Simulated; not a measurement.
# Bismuth: the spin part of the Knight shift

Wanted: spin susceptibility and spin part of the Knight shift of Bismuth, from the response to a Zeeman field.

Program: an electronic-structure code. Level of theory: DFT, PBE, plane-wave PAW, default files (PAW set soft_2), collinear spin, scalar-relativistic. Results are calculated unless marked as measured.

The database entry behind the starting cell lists a temperature near 78 K, so it need not match the best structure at ambient conditions.

## (1) The starting structure

The structure is trigonal, space group R-3m (No. 166). Conventional cell: a = 4.535 Å, b = 4.535 Å, c = 11.814 Å, α = 90.00°, β = 90.00°, γ = 120.00°. Nearest to Bi lie 3 Bi at 3.06 Å.

Structure file:

```cif
data_structure
_symmetry_space_group_name_H-M 'R-3m:H'
_symmetry_Int_Tables_number 166
_cell_length_a 4.5350
_cell_length_b 4.5350
_cell_length_c 11.8140
_cell_angle_alpha 90.000
_cell_angle_beta 90.000
_cell_angle_gamma 120.000
_cell_volume 210.42
loop_
_atom_site_label
_atom_site_type_symbol
_atom_site_symmetry_multiplicity
_atom_site_Wyckoff_symbol
_atom_site_fract_x
_atom_site_fract_y
_atom_site_fract_z
_atom_site_occupancy
Bi1 Bi 6 c 0.00000 0.00000 0.76600 1
```

The cell is an entry of the Crystallography Open Database; it need not be the form that is stable at ambient conditions.

## (2) The crystal in a Zeeman field

A field acting on the spins alone polarises the electrons at the Fermi level, and through exchange the cores. The spin density that this leaves at a nucleus gives the contact field (2μ₀/3) μB ρ_s, and its ratio to B is the isotropic contact shift K; the spin-dipolar anisotropy is not included. The field, 200 T, is far above laboratory fields so that the moment stands clear of numerical noise; it splits the spins by 23 meV, against a smearing of 100 meV. The net moment comes from states near the Fermi level, so the mesh must be dense.

File input.yaml:

```yaml
crystal:
  lattice:
    - [2.2675, 1.3091417354, 3.938]
    - [-2.2675, 1.3091417354, 3.938]
    - [0.0, -2.6182834708, 3.938]
  atoms:
    - { symbol: Bi, position: [0.766, 0.766, 0.766] }
    - { symbol: Bi, position: [0.234, 0.234, 0.234] }
kpoints:
  mp_grid: { grid: [15, 15, 15] }
scf:
  lower_state_search: "off"
  occupations: { method: fermi_dirac, width: 0.1 }
  convergence: { dr2_threshold: 1.0e-10 }
hamiltonian:
  xc: pbe
output:
  efg: { contact_densities: true, quadrupole_moments_barn: { Bi: -0.516 } }
  forces: true
  dos: { de: 0.02 }
  write_density: true
  write_potential: true
  elf: true
  volumetric_format: npy
magnetization:
  spin_polarized: true
  magnetic_field: 200
```

Launch:

```bash
$ dft run input.yaml --threads 2 --pin off --max-ram 4096MiB --backend cpu --events-out ev --progress --plain --runs-dir out
```

Numbers of over 12 decimals in the logs are rounded to 6 here.

What it wrote:

```text
[a pick of lines, long numbers rounded; other set-up, energy and force rows are left out]
Functional definition: PBE
Basis set: ecut = 420 eV, 1369 PW (Γ), exchange–correlation on 64×64×64 points (8 copies of the dense FFT grid, shifted against one another)
Symmetry: 12 space group operations
k-points: 344 of 3375
SCF iter   1: F=—  HF=-24791.582913 eV  |F-HF|=—  |Δ(HF+E_count)|=         —  Δρ=1.39e-2 (↑1.39e-2 ↓1.39e-2)  dr2=3.97e-2  dr2_m=1.14e-1  M=1.658 μB ∫|m|=1.658 μB  ethr=2.47e-4  ⟨swp⟩=1.0  Hψ=78214  notcnv=0
SCF iter   2: F=—  HF=-24792.868031 eV  |F-HF|=—  |Δ(HF+E_count)|=         —  Δρ=1.37e-2 (↑1.35e-2 ↓1.37e-2)  dr2=7.47e-2  dr2_m=9.80e-2  M=0.127 μB ∫|m|=0.170 μB  β_m=0.30  ethr=1.32e-4  ⟨swp⟩=2.0  Hψ=25590  notcnv=0
preconditioner: auto → Kerker (q_TF=auto, 2.368 Å⁻¹)  [metal: Δε(μ)=0.004 eV  Ē_g=20.281 eV  σ=0.100 eV  W_gap=0.01  n_scr=14 (ndim 8)  ℏωp=24.3 eV  f_vac=0.000  D(μ)=0.66/eV (n_scr^D=0)]
SCF iter   3: F=—  HF=-24792.967514 eV  |F-HF|=—  |Δ(HF+E_count)|=   9.95e-2  Δρ=1.02e-2 (↑9.90e-3 ↓1.02e-2)  dr2=4.81e-2  dr2_m=5.17e-2  M=0.081 μB ∫|m|=0.115 μB  β_m=0.30  ethr=1.32e-4  ⟨swp⟩=1.0  Hψ=13072  notcnv=0
SCF iter   4: F=—  HF=-24793.080864 eV  |F-HF|=—  |Δ(HF+E_count)|=         —  Δρ=8.33e-4 (↑8.33e-4 ↓8.29e-4)  dr2=2.44e-3  dr2_m=5.15e-7  M=0.003 μB ∫|m|=0.003 μB  β_m=1.00  ethr=1.32e-4  ⟨swp⟩=6.1  Hψ=56361  notcnv=0
SCF iter   5: F=—  HF=-24793.080736 eV  |F-HF|=—  |Δ(HF+E_count)|=   1.27e-4  Δρ=6.01e-4 (↑5.98e-4 ↓6.01e-4)  dr2=1.44e-3  dr2_m=6.02e-9  M=0.004 μB ∫|m|=0.004 μB  β_m=1.00  ethr=8.12e-6  ⟨swp⟩=1.0  Hψ=18576  notcnv=0
SCF iter   6: F=—  HF=-24793.080812 eV  |F-HF|=—  |Δ(HF+E_count)|=   7.60e-5  Δρ=2.13e-4 (↑2.13e-4 ↓2.13e-4)  dr2=1.74e-4  dr2_m=1.28e-10  M=0.004 μB ∫|m|=0.004 μB  β_m=0.30  ethr=4.80e-6  ⟨swp⟩=2.0  Hψ=22993  notcnv=0
SCF iter   7: F=—  HF=-24793.080826 eV  |F-HF|=—  |Δ(HF+E_count)|=   1.39e-5  Δρ=1.70e-4 (↑1.70e-4 ↓1.70e-4)  dr2=1.27e-4  dr2_m=8.21e-11  M=0.004 μB ∫|m|=0.004 μB  β_m=0.65  ethr=5.80e-7  ⟨swp⟩=1.0  Hψ=13072  notcnv=0
SCF iter   8: F=—  HF=-24793.080884 eV  |F-HF|=—  |Δ(HF+E_count)|=   5.72e-5  Δρ=5.98e-5 (↑5.97e-5 ↓5.98e-5)  dr2=2.21e-5  dr2_m=6.21e-12  M=0.004 μB ∫|m|=0.004 μB  β_m=0.82  ethr=4.23e-7  ⟨swp⟩=2.1  Hψ=15299  notcnv=0
SCF iter   9: F=—  HF=-24793.080899 eV  |F-HF|=—  |Δ(HF+E_count)|=   1.57e-5  Δρ=6.57e-6 (↑6.55e-6 ↓6.57e-6)  dr2=1.94e-7  dr2_m=4.80e-12  M=0.004 μB ∫|m|=0.004 μB  β_m=0.91  ethr=7.38e-8  ⟨swp⟩=2.0  Hψ=16538  notcnv=0
SCF iter  10: F=—  HF=-24793.080898 eV  |F-HF|=—  |Δ(HF+E_count)|=   1.11e-6  Δρ=2.89e-6 (↑2.89e-6 ↓2.89e-6)  dr2=4.42e-8  dr2_m=3.45e-13  M=0.004 μB ∫|m|=0.004 μB  β_m=0.96  ethr=6.46e-10  ⟨swp⟩=2.2  Hψ=18291  notcnv=0
SCF iter  11: F=—  HF=-24793.080898 eV  |F-HF|=—  |Δ(HF+E_count)|=   1.46e-8  Δρ=6.41e-7 (↑6.41e-7 ↓6.41e-7)  dr2=1.55e-9  dr2_m=8.43e-14  M=0.004 μB ∫|m|=0.004 μB  β_m=0.98  ethr=1.47e-10  ⟨swp⟩=2.0  Hψ=16472  notcnv=0
SCF iter  12: F=—  HF=-24793.080898 eV  |F-HF|=—  |Δ(HF+E_count)|=  3.53e-10  Δρ=1.96e-7 (↑1.96e-7 ↓1.95e-7)  dr2=1.12e-10  dr2_m=5.08e-15  M=0.004 μB ∫|m|=0.004 μB  β_m=0.99  ethr=5.16e-12  ⟨swp⟩=2.1  Hψ=21709  notcnv=0
SCF iter  13: F=-24793.080898 eV  HF=-24793.080898 eV  |F-HF|=1.82e-11  |Δ(HF+E_count)|=  9.46e-11  Δρ=6.15e-8 (↑6.15e-8 ↓6.15e-8)  dr2=1.71e-11  dr2_m=1.52e-16  M=0.004 μB ∫|m|=0.004 μB  ethr=1.00e-12  ⟨swp⟩=6.0  Hψ=60468  notcnv=0
SCF converged after 13 iterations
Magnetization: 0.0036 μB (15.0018 up, 14.9982 down)
Absolute magnetization: 0.0037 μB (∫|ρ↑−ρ↓|, with the PAW one-centre terms)
Per-site moments (μB) at R_I (Å): [(0.000920871, 1.263795), (0.000920871, 1.263795)]
Free energy (F): -24793.080898 eV
Fermi energy:    9.838338 eV
--- Forces (eV/Å), atoms counted from 1 ---
--- PAW observables at the nuclei: V_zz in 10²¹ V/m², potentials from the cell's mean, atoms counted from 1 ---
  atom   1  Bi V_zz =    -3.973894   η = 0.0000   by run symmetry: allowed   C_q = +49.5816 MHz
            electrostatic potential = -17830.853559 V   contact ρ = 17906340.663246 e/Å³   contact ρ_s (e/Å³): all electrons +0.122780, valence +0.122687
  atom   2  Bi V_zz =    -3.973894   η = 0.0000   by run symmetry: allowed   C_q = +49.5816 MHz
            electrostatic potential = -17830.853559 V   contact ρ = 17906340.663246 e/Å³   contact ρ_s (e/Å³): all electrons +0.122780, valence +0.122687
--- Band table (eV; the first three rows and the last of 688) ---
  k-point 0 ↑: bands = ["-13.1837", "-13.1837", "-13.0311", "-13.0311", "-13.0122", "-12.8419", "-12.8316", "-12.8316", "-12.7064", "-12.7064", "-3.3448", "2.3441", "8.2853", "8.5386", "8.5386", "12.2674", "12.7378", "12.7378", "15.4151"]
  k-point 1 ↑: bands = ["-13.1804", "-13.1795", "-13.0296", "-13.0285", "-13.0101", "-12.8440", "-12.8338", "-12.8331", "-12.7111", "-12.7099", "-3.3027", "2.2429", "8.3078", "8.5346", "8.5377", "12.2103", "12.5097", "12.6325", "15.1567"]
  k-point 2 ↑: bands = ["-13.1709", "-13.1671", "-13.0253", "-13.0210", "-13.0035", "-12.8505", "-12.8401", "-12.8368", "-12.7246", "-12.7200", "-3.1771", "1.9556", "8.3498", "8.5257", "8.5575", "11.8911", "12.1340", "12.3489", "14.8348"]
  k-point 343 ↓: bands = ["-13.0696", "-13.0695", "-12.9721", "-12.9707", "-12.9485", "-12.8554", "-12.8371", "-12.8363", "-12.7844", "-12.7837", "-2.0508", "-0.1062", "8.0921", "8.9826", "9.4853", "10.1190", "10.6958", "11.4903", "16.6379"]
```

The job ended after 82 s (2 threads of Arm Neoverse N1, shared host; peak memory 0.88 GiB; 2.7 min of CPU time).

The moment is 0.00365 μB a cell, a spin susceptibility of 5.09 × 10⁻⁶ emu per mole of atoms. With 7.769 T for 1 e/Å³:

| site | nucleus | contact shift (ppm) | from valence states | rest (mostly cores) |
| --- | --- | --- | --- | --- |
| Bi | 209Bi | 4770 | 4770 | 3.6 |

The split depends on the files: semicore shells that they treat as valence count in the first part.

## (3) Is the response linear?

The shift is a ratio that holds only while the moment grows in step with the field, so the field is doubled.

Changes to input.yaml since step 2:

```diff
@@ -19,9 +19,4 @@
   forces: true
-  dos: { de: 0.02 }
-  write_density: true
-  write_potential: true
-  elf: true
-  volumetric_format: npy
 magnetization:
   spin_polarized: true
-  magnetic_field: 200
+  magnetic_field: 400
```

What it wrote:

```text
[a pick of lines, long numbers rounded; other set-up, energy and force rows are left out]
[...]
Basis set: ecut = 420 eV, 1369 PW (Γ), exchange–correlation on 64×64×64 points (8 copies of the dense FFT grid, shifted against one another)
[... 1 set-up line as in the run before ...]
k-points: 344 of 3375
[...]
SCF converged after 13 iterations
Magnetization: 0.0073 μB (15.0037 up, 14.9963 down)
Absolute magnetization: 0.0073 μB (∫|ρ↑−ρ↓|, with the PAW one-centre terms)
Per-site moments (μB) at R_I (Å): [(0.0018464, 1.263795), (0.0018464, 1.263795)]
Free energy (F): -24793.080962 eV
Fermi energy:    9.838674 eV
--- Forces (eV/Å), atoms counted from 1 ---
[...]
atom   1  Bi V_zz =    -3.972235   η = 0.0000   by run symmetry: allowed   C_q = +49.5609 MHz
[...]
atom   2  Bi V_zz =    -3.972235   η = 0.0000   by run symmetry: allowed   C_q = +49.5609 MHz
[...]
```

It took 66 s on 2 threads; peak memory 0.88 GiB; 2.2 min of CPU time.

The moment goes from 0.00365 to 0.00732 μB, a factor of 2.01, and the shift of Bi from 4770 to 4780 ppm. The response is linear on all sites, to 3 % of the larger of shift and valence part or 3 ppm; the largest move is +13 ppm, on Bi.

## (4) Other settings

Each row names what differs in the settings from the first run, the PAW files staying the same unless named (PBE, default files (PAW set soft_2), mesh 15×15×15, fermi dirac smearing of 0.1 eV, cutoff 420 eV, 200 T). Shifts in ppm; times on 2 threads of Arm Neoverse N1, shared host.

| run | time | χ_s (10⁻⁶ emu/mol) | Bi |
| --- | --- | --- | --- |
| first run | 82 s | 5.09 | 4770 |
| LDA | 75 s | 5.23 | 4890 |
| fermi dirac 0.025 eV | 2.1 min | 2.87 | 2410 |
| mesh 8×8×8 | 30 s | 4.48 | 5060 |
| mesh 5×5×5 | 15 s | 5.75 | 9200 |

## (5) Results

```json
{
  "209Bi contact shift": "4770 ppm",
  "spin susceptibility": "5.09 × 10⁻⁶ emu per mole of atoms"
}
```

**Reading.** The spin part of the Knight shift is 4770 ppm on Bi in the first run. No row of the table has a finer mesh on this cell, so the value may still hold a sampling error; the coarser mesh 8×8×8 differs by +6 % on Bi. Narrowing the smearing to 0.025 eV on the same mesh changes the shift of Bi by -49 %; a narrower smearing also needs a finer mesh, so this mixes a real change with noise. Another functional changes the shift of Bi by +3 % (LDA). Over the rows of this table on the first cell the shift spans 2410 to 9200 ppm on Bi. 2 further runs of this session (failed, refused or on trial settings) are not shown. The orbital shift is left out. Spin-orbit coupling is missing.

[Logs are printed without paths, hosts, clocks, repeated set-up lines and the standing remarks that a program may print on its own settings, such as how far it seeks lower states.]

[Hosts, paths, dates, database ids (printed as entryN), source tags and the programs' standing remarks are cut or masked in the printed files.]
